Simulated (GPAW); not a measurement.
# Angle-resolved view of the (110) face of fcc Al (12-atom slab), part 2 of 3

Aim: the bands that angle-resolved photoemission would see on the (110) face of fcc Al (12-atom slab), and the vacuum level.

From the literature, measured:
- Work function, clean Al(110): 4.28 eV (quoted literature experimental value). Quoted in “Microstructure, Corrosion and Mechanical Properties of TiC Particles/Al-5Mg Composite Fillers for Tungsten Arc Welding of 5083 Aluminum Alloy”, 2019, pmc:6766326.

GPAW 26.7.0; DFT, PBEsol, PAW datasets of GPAW, plane waves, scalar-relativistic.

So far, work function, upper face (eV): step 2 (relaxing the atoms) 4.06.

## (3) Layer-resolved bands, DOS and potential

The main run: bands along the zone's path, each state's share in the top and middle regions, the DOS and the planar potential.

run.py reads:

```python
import json
import numpy as np
from ase import Atoms
from ase.parallel import paropen
from gpaw import GPAW, PW, FermiDirac, Mixer, MixerDif, setup_paths

setup_paths.insert(0, '.')
atoms = Atoms(['Al', 'Al', 'Al', 'Al', 'Al', 'Al', 'Al', 'Al', 'Al', 'Al', 'Al', 'Al'],
              cell=[[4.04961, 0.0, 0.0], [0.0, 2.863507, 0.0], [0.0, 0.0, 31.749287]],
              scaled_positions=[[1.0, 0.0, 0.745297], [0.5, 0.5, 0.705058], [1.0, 0.0, 0.657712], [0.5, 0.5, 0.61369], [1.0, 0.0, 0.567643], [0.5, 0.5, 0.522548], [1.0, 0.0, 0.477452], [0.5, 0.5, 0.432357], [1.0, -0.0, 0.386311], [0.5, 0.5, 0.34229], [1.0, 0.0, 0.294944], [0.5, 0.5, 0.254706]],
              pbc=(True, True, True))
params = dict(mode=PW(420),
              xc='PBEsol',
              kpts={'size': (10, 14, 1), 'gamma': True},
              occupations=FermiDirac(0.05),
              nbands=-13,
              maxiter=200,
              txt='gs.txt',
              mixer=Mixer(0.05, 8, 80))
atoms.calc = calc = GPAW(**params)
atoms.get_potential_energy()
ef = calc.get_fermi_level()
nk, ns = len(calc.get_ibz_k_points()), calc.get_number_of_spins()
out = dict(free=atoms.get_potential_energy(force_consistent=True), ef=ef, nel=calc.get_number_of_electrons(), cell=atoms.cell[:], frac=atoms.get_scaled_positions(wrap=False),
           eig=[[calc.get_eigenvalues(k, s) for k in range(nk)] for s in range(ns)], forces=atoms.get_forces(apply_constraint=False))
out['v'] = calc.get_electrostatic_potential().mean(axis=(0, 1))
out['site_potential'] = calc.get_atomic_electrostatic_potentials()
dos = calc.dos(shift_fermi_level=False)
e = ef + np.arange(-30, 12, 0.05)
out['e'], out['dos'] = e - ef, dos.raw_dos(e, width=0.15)
kpts = [[0.5, 0.0, 0.0], [0.4375, 0.0, 0.0], [0.375, 0.0, 0.0], [0.3125, 0.0, 0.0], ..., [0.5, 0.05, 0.0]]  # list cut here
bands = calc.fixed_density(kpts=kpts, symmetry='off', txt='bands.txt', convergence={'bands': -3})
out['band_e'] = [[bands.get_eigenvalues(k, s) for k in range(len(kpts))] for s in range(ns)]
bands.write('bands.gpw', mode='all')
with paropen('out.json', 'w') as f:
    json.dump(out, f, default=lambda a: a.tolist())
```

Started as:

```sh
$ gpaw-setup -f PBEsol Al > setup.log
$ OMP_NUM_THREADS=1 mpirun -n 4 gpaw python run.py > run.log
```

Numbers of over 12 decimals in the logs are rounded to 6 here.

Log:

```text
__  _  _
 | _ |_)|_||  |
 |__||  | ||/\| - 26.7.0

units:  Angstrom and eV
cores:  4
OpenMP: True

Versions:

Paths:

Git-hashes:

OMP_NUM_THREADS: 1

Environment variables:
  GPAW_CPUPY:          False
  GPAW_DEBUG:          False
  GPAW_MPI_BACKEND:    cgpaw
  GPAW_MPI_OPTIONS:    None
  GPAW_NO_C_EXTENSION: False
  GPAW_NO_GPU_MPI:     False
  GPAW_TRACE:          False
  GPAW_USE_GPUS:       False

Input parameters:
  mode=PW(ecut=420.0),
  kpts=MonkhorstPack(size=(10, 14, 1), gamma=True),
  maxiter=200,
  mixer=Pulay(name='pulay', nmaxold=8, beta=0.05, weight=80, sigma=0.015, g_ss=None),
  nbands=-13,
  occupations=Occupations(name='fermi-dirac', width=0.05, fixmagmom=False),
  xc=XC(name='PBEsol')

Diagonalizing LCAO Hamiltonian
Converting LCAO to pw mode
   .---------.
  /|         |
 * |         |
 | |         |
 | |         |
 | |         |
 | |         |
 | |         |
 | |         |
 | |         |
 | |         |
 | |         |
 Al|         |
 | |   Al    |
 | |         |
 Al|         |
 | |   Al    |
 | |         |
 | |         |
 Al|         |
 | |   Al    |
 | |         |
 Al|         |
 | |   Al    |
 | |         |
 | |         |
 Al|         |
 | |   Al    |
 | |         |
 Al|         |
 | |   Al    |
 | |         |
 | |         |
 | |         |
 | |         |
 | |         |
 | |         |
 | |         |
 | |         |
 | .---------.
 |/         /
 *---------*

Atoms  # Å, Bohr magnetons
|    | symbol |        x |        y |         z |    initial magnetic moments |
|----|--------|----------|----------|-----------|-----------------------------|
|  0 |     Al | 4.049610 | 0.000000 | 23.662648 | ( 0.0000,  0.0000,  0.0000) |
|  1 |     Al | 2.024805 | 1.431753 | 22.385089 | ( 0.0000,  0.0000,  0.0000) |
|  2 |     Al | 4.049610 | 0.000000 | 20.881887 | ( 0.0000,  0.0000,  0.0000) |
|  3 |     Al | 2.024805 | 1.431753 | 19.484220 | ( 0.0000,  0.0000,  0.0000) |
|  4 |     Al | 4.049610 | 0.000000 | 18.022261 | ( 0.0000,  0.0000,  0.0000) |
|  5 |     Al | 2.024805 | 1.431753 | 16.590526 | ( 0.0000,  0.0000,  0.0000) |
|  6 |     Al | 4.049610 | 0.000000 | 15.158761 | ( 0.0000,  0.0000,  0.0000) |
|  7 |     Al | 2.024805 | 1.431753 | 13.727026 | ( 0.0000,  0.0000,  0.0000) |
|  8 |     Al | 4.049610 | 0.000000 | 12.265099 | ( 0.0000,  0.0000,  0.0000) |
|  9 |     Al | 2.024805 | 1.431753 | 10.867463 | ( 0.0000,  0.0000,  0.0000) |
| 10 |     Al | 4.049610 | 0.000000 |  9.364262 | ( 0.0000,  0.0000,  0.0000) |
| 11 |     Al | 2.024805 | 1.431753 |  8.086734 | ( 0.0000,  0.0000,  0.0000) |

Unit cell  # Å
| periodic |        x |        y |         z |   lengths |    angles |
|----------|----------|----------|-----------|-----------|-----------|
|      yes | 4.049610 | 0.000000 |  0.000000 |  4.049610 | 90.000000 |
|      yes | 0.000000 | 2.863507 |  0.000000 |  2.863507 | 90.000000 |
|      yes | 0.000000 | 0.000000 | 31.749287 | 31.749287 | 90.000000 |

Number of symmetries: 4
Symmetry operations  # r_c * U_cc + t_c -> r_c
|   | kind |            matrix            |
|---|------|------------------------------|
| 0 |  E   |  1, 0, 0,  0, 1, 0,  0, 0, 1 |
| 1 |  σ   |  1, 0, 0,  0,-1, 0,  0, 0, 1 |
| 2 |  σ   | -1, 0, 0,  0, 1, 0,  0, 0, 1 |
| 3 |  C2  | -1, 0, 0,  0,-1, 0,  0, 0, 1 |

BZ-sampling:
  Number of BZ points: 140
  Number of IBZ points: 48

  Monkhorst-Pack size: [10, 14, 1]
  Monkhorst-Pack shift: [0.05, 0.035714, 0.0]

K-points  # in reciprocal-cell coordinates
|     |                                coordinates |     weight |
|-----|--------------------------------------------|------------|
|   0 | (  0.00000000,   0.00000000,   0.00000000) | 0.00714286 |
|   1 | (  0.00000000,   0.07142857,   0.00000000) | 0.01428571 |
|   2 | (  0.00000000,   0.14285714,   0.00000000) | 0.01428571 |
|   3 | (  0.00000000,   0.21428571,   0.00000000) | 0.01428571 |
|   4 | (  0.00000000,   0.28571429,   0.00000000) | 0.01428571 |
|   5 | (  0.00000000,   0.35714286,   0.00000000) | 0.01428571 |
|   6 | (  0.00000000,   0.42857143,   0.00000000) | 0.01428571 |
|   7 | (  0.00000000,   0.50000000,   0.00000000) | 0.00714286 |
|   8 | (  0.10000000,   0.00000000,   0.00000000) | 0.01428571 |
|   9 | (  0.10000000,   0.07142857,   0.00000000) | 0.02857143 |
| ... |                                            |            |
|  47 | (  0.50000000,   0.50000000,   0.00000000) | 0.00714286 |

Plane wave coefficients: 7234
Cutoff: 420.0 eV

Spin-components: 1 (collinear spins)
Bands:           31
Projectors:      60
Spin-degeneracy: 2
Datatype:        complex128

  Storage: CPU
  Wave functions: 172_060_416 bytes (43_015_104 per core)
  Projectors: 144_308_736 bytes (36_077_184 per core)

Parallelization:
  kpt:    4
  domain: 1
  band:   1

Density:
  Valence electrons: 36.0
  Components: 1
  Grid points: [ 20  14 160]
  Charge: 0.0  # |e|

Potential:
  Grid points: [ 20  14 160]

species:
  Al:
    name:    Aluminium
    Z:       13.0
    valence: 3
    core:    10
    charge:  0.0  # [|e|]
    compensation charges:
      type: gauss
      rc: 0.34  # [Å]
      lmax: 2
    cutoffs:
      filter: 1.91  # [Å]
      core: 2.36  # [Å]
    projectors
    | kind |    occ | energy [eV] | rcut [Å] |
    |------|--------|-------------|----------|
    |   3s |  2.000 |      -7.715 |    1.085 |
    |   3p |  1.000 |      -2.689 |    1.085 |
    |    s |        |      19.497 |    1.085 |
    |    p |        |      24.522 |    1.085 |
    |    d |        |       0.000 |    1.085 |

    Using partial waves for Al as LCAO basis

Reference energy: -79081.532723  # eV

eigensolver:
  PPCG
  Converge bands: occupied
  niter=2

density mixing:
  Pulay-Mixer
  Linear mixing parameters: 0.05
  Old densities: 8
  Fourier metric: weight=80, sigma=0.015

occupation numbers:
  Fermi-Dirac:
    width: 0.0500  # eV

poisson solver:
  ecut: 3360.0  # eV

xc functional:
  name: PBEsol with 2 nearest neighbor stencil

Initialization done in: 7.639 s

convergence criteria:
- Maximum [total energy] change in last 3 cyles: 0.0005 eV / valence electron
- Maximum integral of absolute [dens]ity change: 0.0001 electrons / valence electron
- Maximum integral of absolute [eigenst]ate change: 4e-08 eV^2 / valence electron
maximum number of iterations: 200

SCF iterations
|iter     |     time |      energy | eigst |  dens |
|---------|----------|-------------|-------|-------|
|iter:   1|       0s |  -47.758101 | -0.16 |       |
|iter:   2|       7s |  -47.620042 | -1.64 | -0.91 |
|iter:   3|      14s |  -47.492513 | -2.72 | -0.96 |
|iter:   4|      20s |  -47.368848 | -2.83 | -0.98 |
|iter:   5|      26s |  -47.339764 | -3.10 | -1.08 |
|iter:   6|      32s |  -47.318092 | -3.89 | -1.22 |
|iter:   7|      39s |  -47.399510 | -2.71 | -1.28 |
|iter:   8|      45s |  -47.308948 | -3.06 | -1.58 |
|iter:   9|      51s |  -47.304966 | -3.94 | -1.93 |
|iter:  10|      57s |  -47.301773c| -4.37 | -2.17 |
|iter:  11|      64s |  -47.301744c| -5.44 | -2.64 |
|iter:  12|      70s |  -47.301685c| -5.57 | -2.68 |
|iter:  13|      77s |  -47.301705c| -5.85 | -2.95 |
|iter:  14|      84s |  -47.301718c| -6.48 | -3.17 |
|iter:  15|      91s |  -47.301720c| -7.20 | -3.25 |
|iter:  16|      96s |  -47.301723c| -7.47c| -3.30 |
|iter:  17|     103s |  -47.301736c| -6.90 | -3.35 |
|iter:  18|     108s |  -47.301739c| -7.34 | -3.64 |
|iter:  19|     112s |  -47.301740c| -7.65c| -3.80 |
|iter:  20|     119s |  -47.301740c| -7.72c| -3.89 |
|iter:  21|     122s |  -47.301741c| -7.56c| -4.16c|

Converged in 21 steps
SCF loop duration: 127.811 s (6.086 s/step)
Energy contributions relative to reference atoms: (reference = -79081.532723)

Energy contributions:
  Kinetic:          41.929059
  Coulomb:         -21.774757
  Zero:             -0.064478
  External:          0.000000
  Xc:              -67.368304
  Entropy:          -0.046523
  Spinorbit:         0.000000
  ----------------------------
  Free energy:     -47.325003
  Extrapolated:    -47.301741

dipole moment: (-41.781470, -29.543964, -0.000087)  # |e|*Ang

Fermi level: 1.995
Eigenvalues  # (at kpt = [0.000, 0.000, 0.000])
| band index |      eig [eV] | occ [0-2] |
|------------|---------------|-----------|
|          0 |        -8.994 |     2.000 |
|        ... |               |           |
|         11 |        -0.031 |     2.000 |
|         12 |         0.481 |     2.000 |
|         13 |         0.692 |     2.000 |
|         14 |         0.693 |     2.000 |
|         15 |         0.832 |     2.000 |
|         16 |         1.382 |     2.000 |
|         17 |         1.589 |     1.999 |
|         18 |         1.982 |     1.133 |
|         19 |         2.470 |     0.000 |
|         20 |         2.753 |     0.000 |
|         21 |         3.150 |     0.000 |
|         22 |         3.931 |     0.000 |
|         23 |         4.162 |     0.000 |
|         24 |         4.432 |     0.000 |
|         25 |         5.288 |     0.000 |
|         26 |         5.643 |     0.000 |
|        ... |               |           |
|         30 |         6.960 |     0.000 |

No gap
No difference between direct/indirect transitions

Forces  # eV/Ang
|       x |       y |        z |
|---------|---------|----------|
| 0.00000 | 0.00000 | -0.01420 |  # Al   0
| 0.00000 | 0.00000 | -0.06570 |  # Al   1
| 0.00000 | 0.00000 | -0.01963 |  # Al   2
| 0.00000 | 0.00000 | -0.01907 |  # Al   3
| 0.00000 | 0.00000 | -0.00680 |  # Al   4
| 0.00000 | 0.00000 |  0.00233 |  # Al   5
| 0.00000 | 0.00000 | -0.00239 |  # Al   6
| 0.00000 | 0.00000 |  0.00695 |  # Al   7
| 0.00000 | 0.00000 |  0.01919 |  # Al   8
| 0.00000 | 0.00000 |  0.01959 |  # Al   9
| 0.00000 | 0.00000 |  0.06559 |  # Al  10
| 0.00000 | 0.00000 |  0.01397 |  # Al  11

Force computation time: 1.759  # s
```

Elapsed: 3.6 min, on 4 MPI ranks of AMD EPYC 7R43, shared host; 14 min of CPU time.

Numbers from this step:

- free energy: -47.33 eV
- Fermi energy: 1.995 eV
- work function, upper face: 4.084 eV
- work function, lower face: 4.084 eV
- DOS at the Fermi level: 5.734 states/eV/cell

A(k,E), total over k along the path and E. Zero: Fermi level.

Values in eV⁻¹, 12 rows by 16 columns, each cell a mean:
```
1.2 0.8 2.5 2.6 2.6 3.2 4.3 2.9 3.1 4.6 2.9 3.3 2.2 3.5 0.4 0.9
0.9 1.5 1.4 2.7 2.9 4.5 3.9 2.4 3.7 3.6 3.5 2.6 3.3 3.3 2.0 0.6
1.8 1.2 1.6 3.2 3.7 4.5 3.6 1.7 1.6 5.5 2.8 2.5 4.4 2.0 0.7 2.1
0.8 1.2 1.4 3.3 3.2 3.2 2.2 1.3 1.3 2.7 3.9 3.6 4.5 1.1 1.7 0.4
1.9 1.5 1.5 2.1 2.9 2.3 2.5 1.1 0.5 2.3 5.2 4.0 3.8 1.8 1.0 2.3
0.9 1.2 1.7 2.8 1.7 0.7 1.9 2.1 2.3 1.3 5.0 5.4 2.5 1.2 1.8 0.4
1.8 1.7 2.3 0.7 0.6 0.9 1.5 2.0 2.2 2.4 3.3 6.6 2.3 1.8 1.0 2.3
1.2 1.7 2.1 1.2 0.9 0.6 1.0 2.4 1.4 2.5 3.1 5.2 2.2 1.6 2.2 0.9
1.7 2.0 1.9 0.3 0.6 0.8 0.9 2.2 2.6 2.9 4.1 2.1 3.0 2.1 1.1 1.9
1.9 2.3 1.0 1.1 0.8 0.6 0.9 2.3 4.2 4.3 1.2 0.2 3.6 2.2 2.1 2.2
1.8 2.3 1.0 0.3 0.8 0.8 0.9 1.9 2.8 0.8 0.1 0.1 1.8 3.3 2.4 1.3
2.6 1.7 0.4 1.0 0.6 0.9 1.1 1.5 0.2 0.1 0.1 0.1 0.2 3.6 2.7 2.4
```
Columns: k along the path (Å⁻¹) from 0 to 3.75 (not evenly spaced); rows upwards: E (eV) from -7.7 to 0.981.

A(k,E), top over k along the path and E. Zero: Fermi level.

Ten even steps from '_' (0.01 eV⁻¹) to '@' (1.44 eV⁻¹), each cell a mean:
```
::--::__..__==::::--------++--##::++__::++==**##--..@@--**::##::______::::
________::--==------::----****--==::....++##++..**++..--..++++==__________
____....__::..++--======++++**==++__++++**++==++++**..::**====..++..______
::::--==::__..::======----==++++..::____..==--++::..**++::**::____==++--::
==::::__....::----::::++**==::++::--____..**%%==--....::**++++______..--==
________::------**####==::==::__--__======::--::..++====++==__++..________
__....::__....::--::..::::--++____::________--++##==--====++____++::______
--::::--::__::::----::::----::::____________..**++--++++==..--____--++----
--::..__::::..::::::::==::__..==--..______::++++++##----**__::::____..::--
__..____..==++++====--..____::::::::======--....##++##@@..==__::--________
__::::::..__..::__________::__::----....____..====****++......__::==..____
==__::------::__________::____::....____..--==..--##@@**==__--..__..======
..::....::----______..::____..__::--======::..==--++##::..==__--..______..
__::..::----::::::::..______..__--..........++--==--++++++..::__--::______
::__--::..::______________::____..==----++++..==----__--..::--..__::==--::
::....--==..__________..::____..__::----..::++----____::++==..==..____..::
__::....::::::......::..____::__::::====++==----________----++__==::______
::..==::..____....________..__..__::--------::__________..--..++__--==--::
--::..--..______________..____::::..----::..______________--++..++....::--
..--::......________..::____::__....______________________..--++..++--....
++::==______....::....____::__::::..________________________::--++..--++++
..--..::________________::__..__..____________________________::--==--....
```
Columns: k along the path (Å⁻¹) from 0 to 3.75 (not evenly spaced); rows upwards: E (eV) from -7.7 to 0.981.

A(k,E), middle over k along the path and E. Zero: Fermi level.

Ten even steps from '0' (0.01 eV⁻¹) to '9' (2.80 eV⁻¹), each cell a mean:
```
1110002122221224120542431031202600001
0000113222112333230134302201013200000
0001012311125343303374232200214020000
1111101122321422210012121021045002211
1110001421125314110006622011253000011
0000111233442420102222210332430200000
0001010133221330010000544334460021000
1111101122212211000000243233301001221
1110110111132031100001364422800100011
0000012244310022002222024436230110000
0111000200000101211000036433101011000
2011112200001003110002302577202000122
0100111000010000222221012751020310000
0101123111000000300000213294201032000
2011010000000000231122132522112002322
1101330000000001011111424205420200011
0100111000100010133343152001222021000
1032300000000100012212520000521201211
1102100000001001014454100000034120011
0122110000010010013210000000032412100
2220001111100101110000000000005131122
0121000000001000020000000000000513210
```
Columns: k along the path (Å⁻¹) from 0 to 3.75 (not evenly spaced); rows upwards: E (eV) from -7.7 to 0.981.

Peaks of A(k,E) at the labelled points: for each region the eleven nearest the zero at most, each over 6 % of that point's highest, and the highest may be left out; weight and spread sum the levels within three half widths or 0.3 eV, so near peaks share levels. Peaks of the spectral function, the first 40 of 99 rows:

| point | weight on | E (eV) | A (1/eV) | weight near the peak | rms spread of levels (eV) |
| --- | --- | --- | --- | --- | --- |
| X | total | -7.14 | 6.506 | 2 | 0 |
| X | total | -6.16 | 6.473 | 2 | 0 |
| X | total | -4.94 | 6.472 | 2 | 0 |
| X | total | -3.62 | 6.462 | 2 | 0 |
| X | total | -2.16 | 6.416 | 2 | 0 |
| X | total | -0.6 | 6.428 | 2 | 0 |
| X | total | 1.06 | 6.418 | 2 | 0 |
| X | top | -7.14 | 1.395 | 0.43 | 0 |
| X | top | -6.16 | 1.246 | 0.385 | 0 |
| X | top | -4.94 | 1.102 | 0.34 | 0 |
| X | top | -3.62 | 1.214 | 0.376 | 0 |
| X | top | -2.16 | 1.336 | 0.416 | 0 |
| X | top | -0.6 | 1.426 | 0.444 | 0 |
| X | top | 1.06 | 1.475 | 0.46 | 0 |
| X | middle | -7.14 | 1.271 | 0.386 | 0 |
| X | middle | -6.16 | 1.325 | 0.408 | 0 |
| X | middle | -4.94 | 1.709 | 0.53 | 0 |
| X | middle | -3.62 | 1.052 | 0.324 | 0 |
| X | middle | -2.16 | 1.448 | 0.452 | 0 |
| X | middle | -0.6 | 1.213 | 0.377 | 0 |
| X | middle | 1.06 | 1.18 | 0.367 | 0 |
| Γ | total | -2.02 | 3.741 | 1 | 0 |
| Γ | total | -1.5 | 4.973 | 3 | 0.1 |
| Γ | total | -1.3 | 8.306 | 4 | 0.126 |
| Γ | total | -0.6 | 4.26 | 2 | 0.104 |
| Γ | total | -0.42 | 4.269 | 2 | 0.104 |
| Γ | total | -0.02 | 3.786 | 1 | 0 |
| Γ | total | 0.48 | 3.901 | 2 | 0.142 |
| Γ | total | 0.76 | 3.922 | 2 | 0.142 |
| Γ | top | -2.02 | 0.73 | 0.204 | 0 |
| Γ | top | -1.3 | 1.676 | 0.627 | 0.084 |
| Γ | top | -0.6 | 0.835 | 0.391 | 0.104 |
| Γ | top | -0.42 | 0.834 | 0.391 | 0.104 |
| Γ | top | -0.02 | 0.957 | 0.266 | 0 |
| Γ | top | 0.48 | 0.742 | 0.345 | 0.141 |
| Γ | top | 0.76 | 0.634 | 0.345 | 0.141 |
| Γ | middle | -2.02 | 1.153 | 0.322 | 0 |
| Γ | middle | -1.5 | 1.712 | 0.8 | 0.105 |
| Γ | middle | -1.3 | 1.529 | 0.869 | 0.123 |
| Γ | middle | -0.6 | 1.19 | 0.509 | 0.101 |

[end of part 2 of 3]

[Logs are printed without paths, hosts, clocks, repeated set-up lines and the standing remarks that a program may print on its own settings, such as how far it seeks lower states.]

[Hosts, paths, dates, database ids (printed as entryN), source tags and the programs' standing remarks are cut or masked in the printed files.]

[Maps of the electrostatic potential energy from the unnamed code leave out the sawtooth potential of an applied field or a dipole correction, so their vacuum need not be flat; work functions include it.]
